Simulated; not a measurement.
# F_i (void) (−1) in a 80-atom cell of In2O3 (R-3c)

Aim: the structure, spin and electronic states of F_i (void) in In2O3 (R-3c) with charge −1. The model is a cell of 80 host atoms with 1 F put in.

Calculated with an electronic-structure code; plane-wave PAW DFT, r2SCAN; relaxation and single points of a defect supercell at fixed charge in a uniform background.

**1. The starting structure**

The cell holds 81 atoms: 32 In, 48 O and 1 F. Its edges and angles: a = 11.607 Å, b = 11.607 Å, c = 11.607 Å, α = 56.7°, β = 56.7°, γ = 56.7°. It derives from In2O3 (space group R-3c). Nearest the centre at fractional (0.267, 0.221, 0.262): F81 at 0.00 Å, O8 at 2.10 Å, O7 at 2.10 Å, In1 at 2.10 Å, In3 at 2.10 Å, O6 at 2.31 Å, O10 at 2.31 Å, O9 at 2.50 Å. The cell carries charge −1.

Screening for the image-charge correction: ε∞ = (5.22, 5.22, 4.98), ε0 = (12.14, 12.14, 15.15), computed on the host (DFPT, PBEsol, on the r2SCAN cell), and a cell off the functional's own equilibrium shifts the ionic part.

The cell's shortest repeat is 11.0 Å.

**2. Relaxation, r2SCAN**

Each atom starts 0.05 Å or so off its site in a random direction. Forces are taken at one point at (¼, ¼, ¼). The cell holds 1 electron more than the neutral one, with a uniform background that keeps it neutral on the whole.

qm1.relax/input.yaml reads:

```yaml
crystal:
  lattice:
    - [5.50869548, 3.18044685, 9.70899349]
    - [-5.50869548, 3.18044685, 9.70899349]
    - [0.0, -6.36089361, 9.70899352]
  atoms:
    - { symbol: In, position: [0.32146711, 0.32146711, 0.32146711] }
    - { symbol: In, position: [0.42853289, 0.42853289, 0.42853289] }
    - { symbol: In, position: [0.17853289, 0.17853289, 0.17853289] }
    - { symbol: In, position: [0.07146711, 0.07146711, 0.07146711] }
    - { symbol: O, position: [0.02329444, 0.375, 0.22670556] }
    - { symbol: O, position: [0.375, 0.22670556, 0.02329444] }
    - { symbol: O, position: [0.22670556, 0.02329444, 0.375] }
    - { symbol: O, position: [0.47670556, 0.125, 0.27329444] }
    - { symbol: O, position: [0.27329444, 0.47670556, 0.125] }
    - { symbol: O, position: [0.125, 0.27329444, 0.47670556] }
    - { symbol: In, position: [0.32146711, 0.32146711, 0.82146711] }
    - { symbol: In, position: [0.42853289, 0.42853289, 0.92853289] }
    - { symbol: In, position: [0.17853289, 0.17853289, 0.67853289] }
    - { symbol: In, position: [0.07146711, 0.07146711, 0.57146711] }
    - { symbol: O, position: [0.02329444, 0.375, 0.72670556] }
    - { symbol: O, position: [0.375, 0.22670556, 0.52329444] }
    - { symbol: O, position: [0.22670556, 0.02329444, 0.875] }
    - { symbol: O, position: [0.47670556, 0.125, 0.77329444] }
    - { symbol: O, position: [0.27329444, 0.47670556, 0.625] }
    - { symbol: O, position: [0.125, 0.27329444, 0.97670556] }
    - { symbol: In, position: [0.32146711, 0.82146711, 0.32146711] }
    - { symbol: In, position: [0.42853289, 0.92853289, 0.42853289] }
    - { symbol: In, position: [0.17853289, 0.67853289, 0.17853289] }
    - { symbol: In, position: [0.07146711, 0.57146711, 0.07146711] }
    - { symbol: O, position: [0.02329444, 0.875, 0.22670556] }
    - { symbol: O, position: [0.375, 0.72670556, 0.02329444] }
    - { symbol: O, position: [0.22670556, 0.52329444, 0.375] }
    - { symbol: O, position: [0.47670556, 0.625, 0.27329444] }
    - { symbol: O, position: [0.27329444, 0.97670556, 0.125] }
    - { symbol: O, position: [0.125, 0.77329444, 0.47670556] }
    - { symbol: In, position: [0.32146711, 0.82146711, 0.82146711] }
    - { symbol: In, position: [0.42853289, 0.92853289, 0.92853289] }
    - { symbol: In, position: [0.17853289, 0.67853289, 0.67853289] }
    - { symbol: In, position: [0.07146711, 0.57146711, 0.57146711] }
    - { symbol: O, position: [0.02329444, 0.875, 0.72670556] }
    - { symbol: O, position: [0.375, 0.72670556, 0.52329444] }
    - { symbol: O, position: [0.22670556, 0.52329444, 0.875] }
    - { symbol: O, position: [0.47670556, 0.625, 0.77329444] }
    - { symbol: O, position: [0.27329444, 0.97670556, 0.625] }
    - { symbol: O, position: [0.125, 0.77329444, 0.97670556] }
    - { symbol: In, position: [0.82146711, 0.32146711, 0.32146711] }
    - { symbol: In, position: [0.92853289, 0.42853289, 0.42853289] }
    - { symbol: In, position: [0.67853289, 0.17853289, 0.17853289] }
    - { symbol: In, position: [0.57146711, 0.07146711, 0.07146711] }
    - { symbol: O, position: [0.52329444, 0.375, 0.22670556] }
    - { symbol: O, position: [0.875, 0.22670556, 0.02329444] }
    - { symbol: O, position: [0.72670556, 0.02329444, 0.375] }
    - { symbol: O, position: [0.97670556, 0.125, 0.27329444] }
    - { symbol: O, position: [0.77329444, 0.47670556, 0.125] }
    - { symbol: O, position: [0.625, 0.27329444, 0.47670556] }
    - { symbol: In, position: [0.82146711, 0.32146711, 0.82146711] }
    - { symbol: In, position: [0.92853289, 0.42853289, 0.92853289] }
    - { symbol: In, position: [0.67853289, 0.17853289, 0.67853289] }
    - { symbol: In, position: [0.57146711, 0.07146711, 0.57146711] }
    - { symbol: O, position: [0.52329444, 0.375, 0.72670556] }
    - { symbol: O, position: [0.875, 0.22670556, 0.52329444] }
    - { symbol: O, position: [0.72670556, 0.02329444, 0.875] }
    - { symbol: O, position: [0.97670556, 0.125, 0.77329444] }
    - { symbol: O, position: [0.77329444, 0.47670556, 0.625] }
    - { symbol: O, position: [0.625, 0.27329444, 0.97670556] }
    - { symbol: In, position: [0.82146711, 0.82146711, 0.32146711] }
    - { symbol: In, position: [0.92853289, 0.92853289, 0.42853289] }
    - { symbol: In, position: [0.67853289, 0.67853289, 0.17853289] }
    - { symbol: In, position: [0.57146711, 0.57146711, 0.07146711] }
    - { symbol: O, position: [0.52329444, 0.875, 0.22670556] }
    - { symbol: O, position: [0.875, 0.72670556, 0.02329444] }
    - { symbol: O, position: [0.72670556, 0.52329444, 0.375] }
    - { symbol: O, position: [0.97670556, 0.625, 0.27329444] }
    - { symbol: O, position: [0.77329444, 0.97670556, 0.125] }
    - { symbol: O, position: [0.625, 0.77329444, 0.47670556] }
    - { symbol: In, position: [0.82146711, 0.82146711, 0.82146711] }
    - { symbol: In, position: [0.92853289, 0.92853289, 0.92853289] }
    - { symbol: In, position: [0.67853289, 0.67853289, 0.67853289] }
    - { symbol: In, position: [0.57146711, 0.57146711, 0.57146711] }
    - { symbol: O, position: [0.52329444, 0.875, 0.72670556] }
    - { symbol: O, position: [0.875, 0.72670556, 0.52329444] }
    - { symbol: O, position: [0.72670556, 0.52329444, 0.875] }
    - { symbol: O, position: [0.97670556, 0.625, 0.77329444] }
    - { symbol: O, position: [0.77329444, 0.97670556, 0.625] }
    - { symbol: O, position: [0.625, 0.77329444, 0.97670556] }
    - { symbol: F, position: [0.266581, 0.22134, 0.262079] }
  host:
    repeats: [2, 2, 2]
    atoms:
      - { symbol: In, position: [0.64293421, 0.64293421, 0.64293421] }
      - { symbol: In, position: [0.85706579, 0.85706579, 0.85706579] }
      # ... 8 more atoms of the perfect host
total_charge: -1
basis:
  ecutwfc: 500
  xc_grid: 2
hamiltonian:
  xc: r2scan
  pseudopotentials: { kind: paw, paw: { folder: soft_1 } }
kpoints:
  mp_grid: { grid: [1, 1, 1], shift: [0.25, 0.25, 0.25] }
scf:
  occupations: { method: fixed }
  max_iter: 80
output:
  forces: true
  charged_corrections:
    epsilon: [5.22, 5.22, 4.98]
    static_epsilon: [12.14, 12.14, 15.15]
    defect_position: [0.266581, 0.22134, 0.262079]
relax:
  f_tol: 0.02
  max_steps: 80
  random_displacement: { amplitude: 0.05, seed: 9487 }
checkpoint:
  write: "../qm1.relax.run"
  compress: false
  write_wavefunctions: true
  write_every: 100000
```

Command:

```sh
$ dft run input.yaml --threads 4 --pin off --max-ram 15073MiB --backend cpu --events-out ev --progress --plain --runs-dir out
```

Numbers of over 12 decimals in the logs are rounded to 6 here.

What it wrote:

```text
[... repeated set-up lines and file paths are left out, and long positions are rounded to six places ...]
Engine: dft, aarch64-unknown-linux-gnu
Pseudopotentials: kind: paw
Pseudopotential: In, paw, valence charge 13, recommended cutoff 500 eV (meta_gga), soft_1/In.paw
Pseudopotential: O, paw, valence charge 6, recommended cutoff 500 eV (meta_gga), soft_1/O.paw
Pseudopotential: F, paw, valence charge 7, recommended cutoff 500 eV (meta_gga), soft_1/F.paw
Functional definition: r2SCAN
  parameter k0 = 0.174
  parameter k1 = 0.065
  parameter a1 = 4.9479
  exchange = r2scan_x(k0 = k0, k1 = k1, a1 = a1)
  correlation = r2scan_c
Crystal: 81 atoms, lattice volume = 1020.616 Å³
Basis set: ecut = 500 eV, 25859 PW (Γ), exchange–correlation on 180×180×180 points (8 copies of the dense FFT grid, shifted against one another)
Bands: 437, of which v1, the nominal top of the filled ones, is band 356 counted from 1 (355 counted from 0)
Symmetry: 1 space group operations
k-points: 1
Non-local potential: In, projectors of the file, l = 0: 2, l = 1: 2, l = 2: 2, l = 3: 1
Non-local potential: O, projectors of the file, l = 0: 2, l = 1: 2, l = 2: 1
Non-local potential: F, projectors of the file, l = 0: 2, l = 1: 2, l = 2: 1
PAW form: soft (Blöchl's): semilocal exchange-correlation on the pseudo side does not see the compensation charge
PAW frozen core: In, regenerated for the run's functional (the file was generated under x = pbe(κ = 0.804, μ = 0.219515), c = pbe(β = 0.066725))
PAW frozen core: O, regenerated for the run's functional (the file was generated under x = pbe(κ = 0.804, μ = 0.219515), c = pbe(β = 0.066725))
PAW frozen core: F, regenerated for the run's functional (the file was generated under x = pbe(κ = 0.804, μ = 0.219515), c = pbe(β = 0.066725))
PAW one-centre angular grid: In, 590 points (default); XC on 160 Gauss nodes
PAW one-centre angular grid: O, 302 points (default); XC on 160 Gauss nodes
PAW one-centre angular grid: F, 302 points (default); XC on 160 Gauss nodes
Initial density: superposition of atomic densities (chi_scale 0.1, normalization cell, long waves kept (reshape's long-wave potential 0.57 eV rms))
Initial wavefunctions: pseudopotential atomic-orbital guess
Functional: x = r2scan, c = r2scan; τ floored in thin density (d = 2e-4 eV/Å³)
SCF iter   1: F=—  HF=-207710.311976 eV  |F-HF|=—  |Δ(HF+E_count)|=         —  Δρ=1.42e-1  dr2=3.17e2  dr2_τ=9.60e0  ethr=3.10e-3  ⟨swp⟩=5.0  Hψ=1279  notcnv=0  defer=77
preconditioner: auto → Resta (q_TF=auto, 2.569 Å⁻¹)  ε∞=4.0  [insulator: Δε(μ)=0.095 eV  Ē_g=17.796 eV  n_scr=294 (ndim 8)  ℏωp=31.0 eV  f_vac=0.000  ε∞_Penn≈4.0]
SCF iter   2: F=—  HF=-207710.376215 eV  |F-HF|=—  |Δ(HF+E_count)|=   6.42e-2  Δρ=1.01e-1  dr2=7.14e1  dr2_τ=8.38e0  ethr=3.10e-3  ⟨swp⟩=4.0  Hψ=1193  notcnv=0  defer=79
SCF iter   3: F=—  HF=-207693.752156 eV  |F-HF|=—  |Δ(HF+E_count)|=    1.66e1  Δρ=5.15e-2  dr2=2.32e1  dr2_τ=7.57e-1  ethr=3.10e-3  ⟨swp⟩=4.0  Hψ=1194  notcnv=0  defer=79
SCF iter   4: F=—  HF=-207687.944331 eV  |F-HF|=—  |Δ(HF+E_count)|=    5.81e0  Δρ=5.29e-2  dr2=2.76e1  dr2_τ=1.08e0  ethr=3.10e-3  ⟨swp⟩=4.0  Hψ=1198  notcnv=0  defer=79
SCF iter   5: F=—  HF=-207687.782098 eV  |F-HF|=—  |Δ(HF+E_count)|=   1.62e-1  Δρ=1.61e-2  dr2=1.45e0  dr2_τ=1.75e-1  ethr=3.10e-3  ⟨swp⟩=2.0  Hψ=833  notcnv=0  defer=79
SCF iter   6: F=—  HF=-207687.784489 eV  |F-HF|=—  |Δ(HF+E_count)|=   2.39e-3  Δρ=1.36e-2  dr2=1.20e0  dr2_τ=1.95e-2  ethr=2.03e-4  ⟨swp⟩=2.0  Hψ=833  notcnv=0  defer=79
SCF iter   7: F=—  HF=-207687.776885 eV  |F-HF|=—  |Δ(HF+E_count)|=   7.60e-3  Δρ=1.14e-2  dr2=1.14e0  dr2_τ=2.01e-2  ethr=1.68e-4  ⟨swp⟩=2.0  Hψ=718  notcnv=0  defer=79
SCF iter   8: F=—  HF=-207687.557400 eV  |F-HF|=—  |Δ(HF+E_count)|=   2.19e-1  Δρ=5.13e-3  dr2=4.10e-1  dr2_τ=7.87e-3  ethr=1.60e-4  ⟨swp⟩=2.0  Hψ=718  notcnv=0  defer=79
SCF iter   9: F=—  HF=-207687.522363 eV  |F-HF|=—  |Δ(HF+E_count)|=   3.50e-2  Δρ=4.37e-3  dr2=3.00e-1  dr2_τ=6.67e-3  ethr=5.75e-5  ⟨swp⟩=2.0  Hψ=478  notcnv=0  defer=79
SCF iter  10: F=—  HF=-207687.472491 eV  |F-HF|=—  |Δ(HF+E_count)|=   4.99e-2  Δρ=3.36e-3  dr2=1.42e-1  dr2_τ=3.79e-3  ethr=4.22e-5  ⟨swp⟩=2.0  Hψ=718  notcnv=0  defer=79
SCF iter  11: F=—  HF=-207687.431328 eV  |F-HF|=—  |Δ(HF+E_count)|=   4.12e-2  Δρ=5.87e-4  dr2=4.00e-3  dr2_τ=1.97e-4  ethr=2.00e-5  ⟨swp⟩=3.0  Hψ=838  notcnv=0  defer=79
SCF iter  12: F=—  HF=-207687.431909 eV  |F-HF|=—  |Δ(HF+E_count)|=   5.81e-4  Δρ=9.97e-5  dr2=9.19e-5  dr2_τ=7.52e-6  ethr=5.61e-7  ⟨swp⟩=3.0  Hψ=719  notcnv=0  defer=79
SCF iter  13: F=—  HF=-207687.431923 eV  |F-HF|=—  |Δ(HF+E_count)|=   1.39e-5  Δρ=5.79e-5  dr2=2.92e-5  dr2_τ=3.14e-6  ethr=1.29e-8  ⟨swp⟩=3.0  Hψ=719  notcnv=0  defer=79
SCF iter  14: F=-207687.431917 eV  HF=-207687.431918 eV  |F-HF|=6.26e-7  |Δ(HF+E_count)|=   4.88e-6  Δρ=1.38e-5  dr2=1.71e-6  dr2_τ=1.74e-7  ethr=1.40e-9  ⟨swp⟩=4.0  Hψ=1291  notcnv=0
SCF 1 converged in 14 iterations: F = -207687.431917 eV  dr2 = 1.71e-6
  greatest PAW one-centre occupation: 0.990 electrons in one spin orbital (limit 2), on the In atom at site 72 (counted from 0), in its partial waves of l = 2
relax step   1: F+E_penalty+E_count = -207687.43191721 eV  Δ(F+E_penalty+E_count) = +0.000e0 eV  max|allowed force component| = 2.758e0 eV/Å  Δτ_max = 0.0000 Å  (14 SCF iters, dr2 threshold 1.00e-5 eV, accepted)
[... the SCF cycles and remarks between the steps are left out from here to the last step ...]
relax step   2: F+E_penalty+E_count = -207690.19810500 eV  Δ(F+E_penalty+E_count) = -2.766e0 eV  max|allowed force component| = 4.822e-1 eV/Å  Δτ_max = 0.1949 Å  (7 SCF iters, dr2 threshold 1.00e-4 eV, accepted)
relax step   3: F+E_penalty+E_count = -207690.45212146 eV  Δ(F+E_penalty+E_count) = -2.540e-1 eV  max|allowed force component| = 2.566e-1 eV/Å  Δτ_max = 0.0580 Å  (6 SCF iters, dr2 threshold 1.45e-5 eV, accepted)
relax step   4: F+E_penalty+E_count = -207690.52610220 eV  Δ(F+E_penalty+E_count) = -7.398e-2 eV  max|allowed force component| = 5.812e-2 eV/Å  Δτ_max = 0.1213 Å  (7 SCF iters, dr2 threshold 4.11e-6 eV, accepted)
SCF iter   1: F=—  HF=-207690.521357 eV  |F-HF|=—  |Δ(HF+E_count)|=         —  Δρ=7.64e-4  dr2=3.19e-3  dr2_τ=2.77e-2  ethr=4.17e-6  ⟨swp⟩=5.0  Hψ=982  notcnv=0  defer=79
SCF iter   2: F=—  HF=-207690.525508 eV  |F-HF|=—  |Δ(HF+E_count)|=   4.15e-3  Δρ=2.99e-4  dr2=5.85e-4  dr2_τ=4.47e-5  ethr=4.49e-7  ⟨swp⟩=2.0  Hψ=833  notcnv=0  defer=79
SCF iter   3: F=—  HF=-207690.525461 eV  |F-HF|=—  |Δ(HF+E_count)|=   4.69e-5  Δρ=8.51e-5  dr2=6.98e-5  dr2_τ=7.24e-6  ethr=8.22e-8  ⟨swp⟩=2.0  Hψ=721  notcnv=0  defer=72
SCF iter   4: F=—  HF=-207690.527032 eV  |F-HF|=—  |Δ(HF+E_count)|=   1.57e-3  Δρ=4.87e-5  dr2=2.00e-5  dr2_τ=2.68e-6  ethr=9.80e-9  ⟨swp⟩=2.0  Hψ=721  notcnv=0  defer=72
SCF iter   5: F=—  HF=-207690.527030 eV  |F-HF|=—  |Δ(HF+E_count)|=   2.50e-6  Δρ=1.10e-5  dr2=1.02e-6  dr2_τ=8.60e-8  ethr=2.80e-9  ⟨swp⟩=2.0  Hψ=721  notcnv=0  defer=72
SCF iter   6: F=—  HF=-207690.527030 eV  |F-HF|=—  |Δ(HF+E_count)|=   3.08e-7  Δρ=5.28e-6  dr2=2.03e-7  dr2_τ=2.54e-8  ethr=1.43e-10  ⟨swp⟩=2.0  Hψ=721  notcnv=0  defer=72
SCF iter   7: F=-207690.527030 eV  HF=-207690.527030 eV  |F-HF|=1.83e-8  |Δ(HF+E_count)|=  3.20e-10  Δρ=2.15e-6  dr2=3.53e-8  dr2_τ=4.28e-9  ethr=1.40e-11  ⟨swp⟩=4.0  Hψ=1299  notcnv=0
SCF 5 converged in 7 iterations: F = -207690.527030 eV  dr2 = 3.53e-8
relax step   5: F+E_penalty+E_count = -207690.52702983 eV  Δ(F+E_penalty+E_count) = -9.276e-4 eV  max|allowed force component| = 5.689e-3 eV/Å  Δτ_max = 0.0171 Å  (7 SCF iters, accepted)
NSCF: frozen V_eff on 1 k-points
the band table was solved once a step of the walk had ended and its energy, with any forces and stress, was formed, with the checks that follow a solve (1702 applications of the Hamiltonian). They found nothing against the state; [...]
iter 1 solved again at ethr=4.98e-12 eV; its pass at ethr=3.10e-3 eV (dr2=3.55e-8 eV) is discarded
SCF iter   1: F=—  HF=-207690.527030 eV  |F-HF|=—  |Δ(HF+E_count)|=         —  Δρ=2.15e-6  dr2=3.53e-8  dr2_τ=4.28e-9  ethr=4.98e-12  ⟨swp⟩=2.0  Hψ=1568  notcnv=0
SCF iter   2: F=-207690.527030 eV  HF=-207690.527030 eV  |F-HF|=1.75e-10  |Δ(HF+E_count)|=   2.82e-9  Δρ=8.16e-7  dr2=5.21e-9  dr2_τ=8.76e-10  ethr=4.96e-12  ⟨swp⟩=3.0  Hψ=944  notcnv=0
SCF 6 converged in 2 iterations: F = -207690.527030 eV  dr2 = 5.21e-9
NSCF: frozen V_eff on 1 k-points
the band table was solved once a step of the walk had ended and its energy, with any forces and stress, was formed, with the checks that follow a solve (1204 applications of the Hamiltonian). They found nothing against the state; [...]
SCF converged after 2 iterations
Free energy (F): -207690.527030 eV
Harris-Foulkes:  -207690.527030 eV  (|F-HF|=1.75e-10)
Internal energy: -207690.527030 eV  (E = F + TS)
E sigma→0 (E₀):  -207690.527030 eV
Fermi energy:    8.789095 eV
--- Per-component energies (eV) ---
  E_band       = -161.511181
  E_kinetic    = 15429.517339
  E_local      = -45378.322367  (includes V_loc(G=0)·N_el)
  E_nonlocal   = 13154.309314
  E_hartree    = 17878.130813
  E_xc         = -7650.224564
  E_vxc        = -7974.411571  (∫ρ·V_xc dr)
  E_paw        = -143831.380257  (= ΣΔE_a)
  E_vpaw       = -11663.050824  (= ΣTr[D̂ρ^β])
  E_aug_tail   = 0.009324  (compensation charges beyond the density's cutoff)
  E_vtau       = 514.176020  (kinetic-family band-sum trace: ∫τ·v_τ [+ j·A + Jᵃ·Aᵃ] dr)
  E_ewald      = -57321.899653
  E_core_change = 29.333021  (= ΣΔE_core)
  E_smearing   = -0.000000  (= −TS)
  E_closure    = -0.000000  (closes the sum)
  E_deformation_potential = -17.770203  (in the stress; not in F)
  Σ components = -207690.527030   (vs F -207690.527030, Δ=0.00e0)
--- Forces (eV/Å), atoms counted from 1 ---
  atom   1  In    -0.00016520    -0.00087999     0.00413696
  atom   2  In    -0.00029502     0.00064055    -0.00161081
  atom   3  In     0.00066867     0.00067609    -0.00307108
  [... 1 atom left out ...]
  atom   5  O      0.00155610    -0.00048405    -0.00078747
  atom   6  O     -0.00083600    -0.00142635     0.00038394
  atom   7  O     -0.00192705     0.00267352     0.00069555
  atom   8  O     -0.00117987     0.00071377    -0.00180641
  atom   9  O     -0.00001487    -0.00057543    -0.00035921
  atom  10  O     -0.00111241     0.00092372    -0.00194300
  [... 11 atoms left out ...]
  atom  22  In     0.00024085    -0.00218067     0.00111824
  [... 58 atoms left out ...]
  atom  81  F     -0.00188056     0.00120655    -0.00088772
  max |Σ_I F_I| component: 1.79e-3 eV/Å
--- Charged-cell corrections in eV (Makov–Payne, q = -1.000 e, ε = [12.140, 12.140, 15.150]) ---
  F (periodic)     = -207690.527030  (uncorrected; the corrections below are reported, never added to it)
  E_corr1          = +0.158000  (monopole, q²α_M/2ε̄L, of the cell on which ε is isotropic)
  F Makov-Payne    = -207690.369030  (F + E_corr1; no measured alignment; for a localised charge, not one spread in a band: unchecked)
  no potential alignment in this run, which stands beside a crystal: run the host's input off dft write-host-input, and read the two finished runs by dft place-levels (neither reads a slab, a wire or a sheet, whose cell leaves a vacuum)
--- Band table (eV) ---
  k-point 0: bands = ["-13.9816", "-9.9005", "-9.6110", "-9.5511", [... 429 left out ...] "19.9075", "19.9251", "20.0307", "20.0952"]
--- Relaxed structure (5 steps of the walk, 5 accepted, 0 SCFs on fresh bases) ---
  F+E_penalty+E_count = -207690.52702983 eV   max|allowed force component| = 5.689e-3 eV/Å
  atoms:
    - { symbol: In, position: [0.321090, 0.320442, 0.321004] }
    - { symbol: In, position: [0.428223, 0.427641, 0.428192] }
    - { symbol: In, position: [0.179515, 0.178891, 0.179475] }
    [... 1 atom left out ...]
    - { symbol: O, position: [0.007181, 0.385623, 0.219513] }
    - { symbol: O, position: [0.386236, 0.218955, 0.007049] }
    - { symbol: O, position: [0.219446, 0.006402, 0.386280] }
    - { symbol: O, position: [0.493562, 0.113681, 0.281043] }
    - { symbol: O, position: [0.280977, 0.492790, 0.114337] }
    - { symbol: O, position: [0.114332, 0.280475, 0.493418] }
    [... 11 atoms left out ...]
    - { symbol: In, position: [0.426263, 0.928164, 0.427985] }
    [... 58 atoms left out ...]
    - { symbol: F, position: [0.250448, 0.249353, 0.250405] }
```

Wall time 4.3 min (4 threads of Arm Neoverse V2, shared host); peak memory 3.8 GiB; 17 min of CPU time.

The steps of the relaxation:

| step | energy less that of the first step (eV) | largest force component (eV/Å) |
| --- | --- | --- |
| 1 | 0.0000 | 2.7579 |
| 2 | -2.7662 | 0.4822 |
| 3 | -3.0202 | 0.2566 |
| 4 | -3.0942 | 0.0581 |
| 5 | -3.0951 | 0.0057 |

The atoms that moved most (Å, from the sites as typed, ahead of the random displacement, the mean shift of all atoms taken out):

| atom | dx | dy | dz | length |
| --- | --- | --- | --- | --- |
| F81 | -0.243 | 0.112 | 0.000 | 0.268 |
| O8 | 0.155 | -0.032 | 0.127 | 0.203 |
| O7 | 0.053 | -0.148 | -0.127 | 0.202 |
| O6 | 0.104 | 0.115 | -0.126 | 0.200 |
| O10 | -0.098 | -0.117 | 0.126 | 0.199 |
| O9 | -0.046 | 0.144 | 0.125 | 0.196 |
| O5 | -0.147 | 0.028 | -0.125 | 0.195 |
| O30 | 0.026 | -0.026 | -0.041 | 0.055 |

The largest force component ends at 0.0057 eV/Å, within the tolerance of 0.02 eV/Å. The energy fell by 3.10 eV, counted from the randomly displaced start.

Neighbours of F81 at the end:

| atom | distance (Å) |
| --- | --- |
| In3 | 2.061 |
| In1 | 2.062 |
| O7 | 2.484 |
| O8 | 2.485 |
| O10 | 2.486 |
| O6 | 2.486 |
| O5 | 2.487 |
| O9 | 2.487 |

(Part 1 of 2 ends here.)

[Logs are printed without paths, hosts, clocks, repeated set-up lines and the standing remarks that a program may print on its own settings, such as how far it seeks lower states.]

[Hosts, paths, dates, database ids (printed as entryN), source tags and the programs' standing remarks are cut or masked in the printed files.]

[A defect's name tells the site on which it was built; relaxed atoms can leave that site.]

[For some hosts the program warned that the k-mesh of the response run may be too coarse for force constants and the static dielectric constant; such warnings are not shown here.]
